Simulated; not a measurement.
# A convergence test on AgBr (Bromargyrite): k mesh of the hybrid

How far can the k mesh of the hybrid be lowered for the gap of AgBr (Bromargyrite)?

Program: the unnamed code. Level of theory: DFT, HSE06, plane waves, PAW; PAW set soft_1. Results are calculated unless marked as measured.

## (1) Set-up

The structure is cubic, space group Fm-3m (No. 225). The conventional cell has a = 5.774 Å, b = 5.774 Å, c = 5.774 Å, α = 90.00°, β = 90.00°, γ = 90.00°. Nearest to Ag lie 6 Br at 2.89 Å. Nearest to Br lie 6 Ag at 2.89 Å. Farther neighbours and most contacts between anions are not listed.

Structure file:

```cif
data_structure
_symmetry_space_group_name_H-M 'Fm-3m'
_symmetry_Int_Tables_number 225
_cell_length_a 5.7745
_cell_length_b 5.7745
_cell_length_c 5.7745
_cell_angle_alpha 90.000
_cell_angle_beta 90.000
_cell_angle_gamma 90.000
_cell_volume 192.55
loop_
_atom_site_label
_atom_site_type_symbol
_atom_site_symmetry_multiplicity
_atom_site_Wyckoff_symbol
_atom_site_fract_x
_atom_site_fract_y
_atom_site_fract_z
_atom_site_occupancy
Ag1 Ag 4 a 0.00000 0.00000 0.00000 1
Br1 Br 4 b 0.50000 0.00000 0.00000 1
```

The cell and positions come from the Crystallography Open Database and are kept as given unless a step says otherwise.

## (2) k mesh of the hybrid: 2×2×2

input.yaml reads:

```yaml
crystal:
  lattice:
    - [0.0, 2.88725, 2.88725]
    - [2.88725, 0.0, 2.88725]
    - [2.88725, 2.88725, 0.0]
  atoms:
    - { symbol: Ag, position: [0.0, 0.0, 0.0] }
    - { symbol: Br, position: [0.5, 0.5, 0.5] }
kpoints:
  mp_grid: { grid: [2, 2, 2] }
  band_path:
    path:
      - [0.0, 0.0, 0.0]
      - [0.5, 0.0, 0.5]
      - [0.625, 0.25, 0.625]
      - [0.375, 0.375, 0.75]
      - [0.5, 0.5, 0.5]
      - [0.5, 0.25, 0.75]
    npoints: 1
hamiltonian:
  xc: hse06
  pseudopotentials: { kind: paw, paw: { folder: soft_1 } }
scf:
  occupations: { method: fixed }
  n_extra_bands: 4
output:
  eigenvalues: true
  write_density: true
  write_potential: true
  elf: true
  volumetric_format: npy
```

Run with:

```bash
$ dft run input.yaml --threads 3 --pin off --max-ram 92160MiB --backend cuda --events-out ev --progress --plain --runs-dir out --devices 1 --max-vram 13GiB
```

Numbers of over 12 decimals in the logs are rounded to 6 here.

Output:

```text
scf.n_extra_bands = 4 over 13 filled bands (N_el = 26.0): the run solves 17 bands
exact exchange: scf.exx.singularity resolves to wigner_seitz, which cuts the screened interaction at the faces of the exchange supercell's Wigner-Seitz cell, so that each pair interacts once, at the shortest of its separations (the periodic images that this leaves out come, for a point-like exchange hole, to about 0.088 eV on a filled level). The cut falls within the interaction's reach, and what an exchange supercel [...]
GPUs: using 1 of 1 available (devices: 1).
Engine: dft, x86_64-unknown-linux-gnu
Pseudopotentials: kind: paw
Pseudopotential: Ag, paw, valence charge 19, recommended cutoff 420 eV (normal), soft_1/Ag.paw
Pseudopotential: Br, paw, valence charge 7, recommended cutoff 420 eV (normal), soft_1/Br.paw
Functional definition: HSE06
  parameter a = 0.25
  parameter omega = 0.11/bohr
  exchange = pbe_x - a*pbe_x_sr(omega) + a*exact_x_sr(omega)
  correlation = pbe_c
davidson cushion auto → on  (no smearing: the cushion is to keep the highest requested band from converging to the state above it; pin scf.eigensolver.cushion to override)
device memory: the entry about to start is reckoned to put 0.8 GiB on a device that reports 47.4 GiB free (of which the cap on the GPU budget leaves the run 13.0 GiB)
GPU FFT provider: cuFFT
GPU libraries: cuBLAS 13.8.2, cuFFT 12.4.0, cuSOLVER 12.3.4
Crystal: 2 atoms, lattice volume = 48.137 Å³
Basis set: ecut = 420 eV, 941 PW (Γ)
Bands: 17, of which v1, the nominal top of the filled ones, is band 13 counted from 1 (12 counted from 0)
Symmetry: 48 space group operations
Space group: Fm-3m (ITA 225), of the structure as read, at distance tolerance 3.6e-5 Å
k-points: 3 of 8
Non-local potential: Ag, projectors of the file, l = 0: 3, l = 1: 2, l = 2: 2, l = 3: 1
Non-local potential: Br, projectors of the file, l = 0: 2, l = 1: 2, l = 2: 2
PAW form: soft (Blöchl's): semilocal exchange-correlation on the pseudo side does not see the compensation charge
PAW frozen core: Ag, regenerated for the run's functional, and the local potential with it (the file was generated under x = pbe(κ = 0.804, μ = 0.219515), c = pbe(β = 0.066725))
PAW frozen core: Br, regenerated for the run's functional, and the local potential with it (the file was generated under x = pbe(κ = 0.804, μ = 0.219515), c = pbe(β = 0.066725))
PAW one-centre angular grid: Ag, 590 points (default); XC on 96 Gauss nodes
PAW one-centre angular grid: Br, 110 points (default); XC on 64 Gauss nodes
Initial density: superposition of atomic densities (chi_scale 0.1, normalization cell, long waves kept (reshape's long-wave potential 0.00 eV rms))
Initial wavefunctions: pseudopotential atomic-orbital guess
GPU buffer pool allocated for 27000 grid points (all kernels)
GPU transforms: local potential and band sums: pruned to the plane-wave sphere, on 25×27×27
Functional: x = pbe(κ = 0.804, μ = 0.219515), c = pbe(β = 0.066725), warm-up for x = pbe(κ = 0.804, μ = 0.219515) + 0.25 (exact − pbe) at short range (hse, ω = 0.207870 Å⁻¹), c = pbe(β = 0.066725); HSE06 as pw.x's `hse` composes it (authors' and Libxc's form: `xc: wpbeh`)
SCF iter   1: F=—  HF=-10373.738766 eV  |F-HF|=—  |Δ(HF+E_count)|=         —  Δρ=4.34e-2  dr2=9.15e-1  ethr=1.00e-1  ⟨swp⟩=6.7  Hψ=158  notcnv=0
preconditioner: auto → none  [insulator: Δε(μ)=0.721 eV  Ē_g=11.144 eV  n_scr=14 (ndim 8)  ℏωp=22.7 eV  f_vac=0.009]
SCF iter   2: F=—  HF=-10373.531660 eV  |F-HF|=—  |Δ(HF+E_count)|=   2.07e-1  Δρ=2.36e-2  dr2=1.92e-1  ethr=3.52e-3  ⟨swp⟩=4.7  Hψ=160  notcnv=0  defer=2
iter 3 solved again at ethr=2.96e-5 eV; its pass at ethr=7.39e-4 eV (dr2=7.68e-3 eV) is discarded
SCF iter   3: F=—  HF=-10373.475559 eV  |F-HF|=—  |Δ(HF+E_count)|=   5.61e-2  Δρ=6.40e-3  dr2=7.70e-3  ethr=2.96e-5  ⟨swp⟩=2.0  Hψ=255  notcnv=0
SCF iter   4: F=—  HF=-10373.478846 eV  |F-HF|=—  |Δ(HF+E_count)|=   3.29e-3  Δρ=5.63e-4  dr2=9.52e-5  ethr=2.96e-5  ⟨swp⟩=3.0  Hψ=127  notcnv=0
[...]
Frozen-core exchange: fock
SCF iter   1: F=—  HF=-10378.999134 eV  |F-HF|=—  |Δ(HF+E_count)|=         —  Δρ=8.02e-3  dr2=3.05e-2  ethr=1.08e-6  ⟨swp⟩=5.7  Hψ=241  notcnv=0
preconditioner: auto → none  [insulator: Δε(μ)=2.154 eV  Ē_g=12.531 eV  n_scr=14 (ndim 8)  ℏωp=22.7 eV  f_vac=0.038]
SCF iter   2: F=—  HF=-10378.989591 eV  |F-HF|=—  |Δ(HF+E_count)|=   9.54e-3  Δρ=1.53e-3  dr2=1.25e-3  ethr=1.08e-6  ⟨swp⟩=4.0  Hψ=190  notcnv=0
SCF iter   3: F=—  HF=-10378.995432 eV  |F-HF|=—  |Δ(HF+E_count)|=   5.84e-3  Δρ=9.82e-4  dr2=4.25e-4  ethr=1.08e-6  ⟨swp⟩=3.7  Hψ=170  notcnv=0
SCF iter   4: F=—  HF=-10378.995330 eV  |F-HF|=—  |Δ(HF+E_count)|=   1.01e-4  Δρ=1.23e-4  dr2=7.96e-6  ethr=1.08e-6  ⟨swp⟩=3.0  Hψ=138  notcnv=0
SCF iter   5: F=-10378.995380 eV  HF=-10378.995380 eV  |F-HF|=4.63e-7  |Δ(HF+E_count)|=   5.02e-5  Δρ=3.73e-5  dr2=9.24e-7  ethr=1.41e-8  ⟨swp⟩=3.7  Hψ=168  notcnv=0
SCF 2 stopped early in 5 iterations: F = -10378.995380 eV  dr2 = 9.24e-7
  greatest PAW one-centre occupation: 1.004 electrons in one spin orbital (limit 2), on the Ag atom at site 0 (counted from 0), in its partial waves of l = 0
hybrid outer 1: dexx = +6.716e-3 eV, tail = 3.10e-5 eV
GPU FFT provider: cuFFT
GPU libraries: cuBLAS 13.8.2, cuFFT 12.4.0, cuSOLVER 12.3.4
GPU buffer pool allocated for 27000 grid points (all kernels)
GPU transforms: local potential and band sums: pruned to the plane-wave sphere, on 25×27×27
Exchange kernel: α = 0.2500, screened, ω = 0.2079 Å⁻¹, Wigner–Seitz truncation, v(0) = 729.3551 eV·Å³, q-mesh 2×2×2, nearest image of the exchange supercell L = 8.17 Å, pair-density grid 15×15×15, without the augmentation charges, whose exchange is taken in its separable form by FFT convolution over the k-point mesh (sized by the pseudopotential files, 24×24×24 at the most), smooth part of the exact exchange by density-matrix convolution in up to 184.2 MiB of GPU memory as planned if the GPU has room (build and FFT work areas not counted)
Frozen-core exchange: fock
SCF iter   1: F=—  HF=-10378.995720 eV  |F-HF|=—  |Δ(HF+E_count)|=         —  Δρ=7.28e-5  dr2=1.01e-6  ethr=5.97e-7  ⟨swp⟩=3.0  Hψ=134  notcnv=0
preconditioner: auto → none  [insulator: Δε(μ)=2.137 eV  Ē_g=12.452 eV  n_scr=14 (ndim 8)  ℏωp=22.7 eV  f_vac=0.045]
iter 2 solved again at ethr=3.01e-10 eV; its pass at ethr=3.28e-9 eV (dr2=7.82e-8 eV) is discarded
SCF iter   2: F=-10378.995719 eV  HF=-10378.995719 eV  |F-HF|=5.95e-10  |Δ(HF+E_count)|=   2.91e-7  Δρ=2.37e-5  dr2=8.66e-8  ethr=3.01e-10  ⟨swp⟩=2.0  Hψ=242  notcnv=0
SCF 3 converged in 2 iterations: F = -10378.995719 eV  dr2 = 8.66e-8
hybrid outer 2: dexx = +3.785e-7 eV, tail = 2.04e-7 eV, Δε = 1.65e-3 eV (about 1.46e-4 eV left of the loop's levels)
device memory: the entry about to start is reckoned to put 0.3 GiB on a device that reports 46.9 GiB free (of which the cap on the GPU budget leaves the run 13.0 GiB)
NSCF: frozen V_eff on 6 k-points
hybrid SCF converged: 2 outer / 7 inner (+5 warm-up), last move |dexx| = 3.78e-7 eV, tail = 2.04e-7 eV
Stability not checked: this state was not tested for a lower state beside it, because the functional holds exact exchange (a hybrid, or Hartree-Fock), whose exchange loop this test does not read (fock_operator; see scf.lower_state_search)
Free energy (F): -10378.995720 eV
Frozen-core exchange: fock
Harris-Foulkes:  -10378.995720 eV  (|F-HF|=5.95e-10)
Internal energy: -10378.995720 eV  (E = F + TS)
E sigma→0 (E₀):  -10378.995720 eV
Fermi energy:    7.103991 eV
--- Per-component energies (eV) ---
  E_band       = -422.754206
  E_kinetic    = 605.624075
  E_local      = -3231.740961  (includes V_loc(G=0)·N_el)
  E_nonlocal   = 86.445410
  E_hartree    = 1500.590223
  E_xc         = -282.870607
  E_vxc        = -246.055103  (∫ρ·V_xc dr)
  E_exx        = -93.925666  (= α·E_x^exact, valence–valence)
  E_paw        = -6256.975228  (= ΣΔE_a)
  E_vpaw       = -450.348199  (= ΣTr[D̂ρ^β])
  E_aug_tail   = 0.000366  (compensation charges beyond the density's cutoff)
  E_ewald      = -2705.201259
  E_core_change = -0.942072  (= ΣΔE_core)
  E_smearing   = -0.000000  (= −TS)
  E_closure    = -0.000000  (closes the sum)
  Σ components = -10378.995720   (vs F -10378.995720, Δ=0.00e0)
--- Band table (eV) ---
  k-point 0: bands = [... 9 lower, 3.6777, 5.4441, 5.4441, 5.4441, 9.2407, 18.4060, 18.4060, 18.4060]
  k-point 1: bands = [... 9 lower, 3.9557, 4.5108, 7.1040, 7.1040, 12.1594, 15.2938, 15.2938, 15.4062]
  k-point 2: bands = [... 9 lower, 4.0538, 4.1500, 4.4983, 4.4983, 10.1613, 15.3745, 17.7268, 19.7857]
```

Elapsed: 8.4 s, on 1 × NVIDIA H100 80GB HBM3 (shared by 6 runs) with 3 threads of AMD EPYC 7R13 (Zen 3), shared host; peak memory 1 GiB; 9.2 s of CPU time.

Numbers from this step:

```yaml
gap: 2.137 eV
valence_top_at: L
conduction_bottom_at: Γ
least_direct_gap: 3.797 eV
exact_exchange_fraction: 0.25
```

The gap is indirect, with the least direct gap 1.66 eV higher.

## (3) k mesh of the hybrid: 4×4×4

Changes to input.yaml since step 2:

```diff
@@ -9,3 +9,3 @@
 kpoints:
-  mp_grid: { grid: [2, 2, 2] }
+  mp_grid: { grid: [4, 4, 4] }
   band_path:
@@ -27,5 +27 @@
   eigenvalues: true
-  write_density: true
-  write_potential: true
-  elf: true
-  volumetric_format: npy
```

Output:

```text
[...]
GPUs: using 1 of 1 available (devices: 1).
[...]
GPU FFT provider: cuFFT
GPU libraries: cuBLAS 13.8.2, cuFFT 12.4.0, cuSOLVER 12.3.4
Crystal: 2 atoms, lattice volume = 48.137 Å³
Basis set: ecut = 420 eV, 941 PW (Γ)
Bands: 17, of which v1, the nominal top of the filled ones, is band 13 counted from 1 (12 counted from 0)
Symmetry: 48 space group operations
[...]
k-points: 8 of 64
[...]
Internal energy: -10379.798099 eV  (E = F + TS)
E sigma→0 (E₀):  -10379.798099 eV
Fermi energy:    6.982273 eV
[...]
--- Band table (eV; the first three rows and the last of 8) ---
  k-point 0: bands = [... 9 lower, 3.7104, 5.2192, 5.2192, 5.2192, 9.0125, 18.2990, 18.2990, 18.2990]
  k-point 1: bands = [... 9 lower, 3.8490, 4.4328, 6.2346, 6.2346, 11.1927, 15.5908, 16.6963, 16.6963]
  k-point 2: bands = [... 9 lower, 3.9971, 4.4867, 6.9823, 6.9823, 12.0018, 15.2016, 15.2016, 15.2751]
  k-point 7: bands = [... 9 lower, 4.0987, 4.3936, 4.3936, 5.4059, 12.2056, 15.6283, 16.0179, 16.0179]
[key lines of the parts left out:]
Free energy (F): -10379.798099 eV
```

The job ended after 14 s (1 × NVIDIA H100 80GB HBM3 (shared by 6 runs) with 3 threads; peak memory 1 GiB).

This step gave:

```yaml
gap: 2.030 eV
valence_top_at: L
conduction_bottom_at: Γ
least_direct_gap: 3.793 eV
```

The gap is 2.030 eV, −0.106 eV from the run before at this level.

## (4) k mesh of the hybrid: 6×6×6

Changes to input.yaml since step 3:

```diff
@@ -9,3 +9,3 @@
 kpoints:
-  mp_grid: { grid: [4, 4, 4] }
+  mp_grid: { grid: [6, 6, 6] }
   band_path:
```

Output:

```text
[...]
GPUs: using 1 of 1 available (devices: 1).
[...]
GPU FFT provider: cuFFT
GPU libraries: cuBLAS 13.8.2, cuFFT 12.4.0, cuSOLVER 12.3.4
Crystal: 2 atoms, lattice volume = 48.137 Å³
Basis set: ecut = 420 eV, 941 PW (Γ)
Bands: 17, of which v1, the nominal top of the filled ones, is band 13 counted from 1 (12 counted from 0)
Symmetry: 48 space group operations
[...]
k-points: 16 of 216
[...]
Internal energy: -10379.813363 eV  (E = F + TS)
E sigma→0 (E₀):  -10379.813363 eV
Fermi energy:    6.978440 eV
[...]
--- Band table (eV; the first three rows and the last of 16) ---
  k-point 0: bands = [... 9 lower, 3.7109, 5.2117, 5.2117, 5.2117, 8.9998, 18.2943, 18.2943, 18.2943]
  k-point 1: bands = [... 9 lower, 3.7779, 4.5704, 5.7909, 5.7909, 10.2705, 16.4258, 17.6072, 17.6072]
  k-point 2: bands = [... 9 lower, 3.9230, 4.4323, 6.6157, 6.6157, 11.7949, 15.1826, 15.9028, 15.9028]
  k-point 15: bands = [... 9 lower, 4.0994, 4.2797, 4.4102, 5.2644, 11.4300, 15.5392, 16.6677, 16.7219]
[key lines of the parts left out:]
Free energy (F): -10379.813363 eV
```

Wall time 16 s (1 × NVIDIA H100 80GB HBM3 (shared by 6 runs) with 3 threads); peak memory 1.2 GiB.

This step gave:

```yaml
gap: 2.021 eV
valence_top_at: L
conduction_bottom_at: Γ
least_direct_gap: 3.788 eV
```

The gap is 2.021 eV, −0.009 eV from the run before at this level.

## (5) The series

Differences are against the last row; a negative gap means that bands overlap, and a run with a band path holds that path's time. Times are wall times on 1 × NVIDIA H100 80GB HBM3 (shared by 6 runs) with 3 threads of AMD EPYC 7R13 (Zen 3), shared host, good to a factor of about two.

| k mesh of the hybrid | gap (eV) | direct gap (eV) | gap error (eV) | energy error (meV/atom) | irreducible k | time |
| --- | --- | --- | --- | --- | --- | --- |
| 2×2×2 | 2.137 | 3.797 | +0.115 | +408.8 | 3 | 8.4 s |
| 4×4×4 | 2.030 | 3.793 | +0.009 | +7.6 | 8 | 14 s |
| 6×6×6 | 2.021 | 3.788 | +0.000 | +0.0 | 16 | 16 s |

## (6) What came out

| Quantity | Value |
| --- | --- |
| 2×2×2 | 2.137 eV |
| 4×4×4 | 2.030 eV |
| 6×6×6 | 2.021 eV |

**Reading.** The gap holds to 0.02 eV from 4×4×4 on. At 2×2×2 the gap is off by +0.115 eV and the energy by +409 meV/atom. The gap is read over the mesh and added points near the edges, so meshes differ mainly through the density and, for a hybrid, the exchange operator.

[Paths, hosts, dates, memory and timing lines, banners, echoed tables and standing remarks are left out of the program output.]

[Logs are printed without paths, hosts, clocks, repeated set-up lines and the standing remarks that a program may print on its own settings, such as how far it seeks lower states.]

[Runs of the session that timed out or met a known fault of the program may be left out.]

[Cells called generated may have been cut or substituted from an entry of the Crystallography Open Database or the Materials Project.]

[Hosts, paths, dates, database ids (printed as entryN), source tags and the programs' standing remarks are cut or masked in the printed files.]
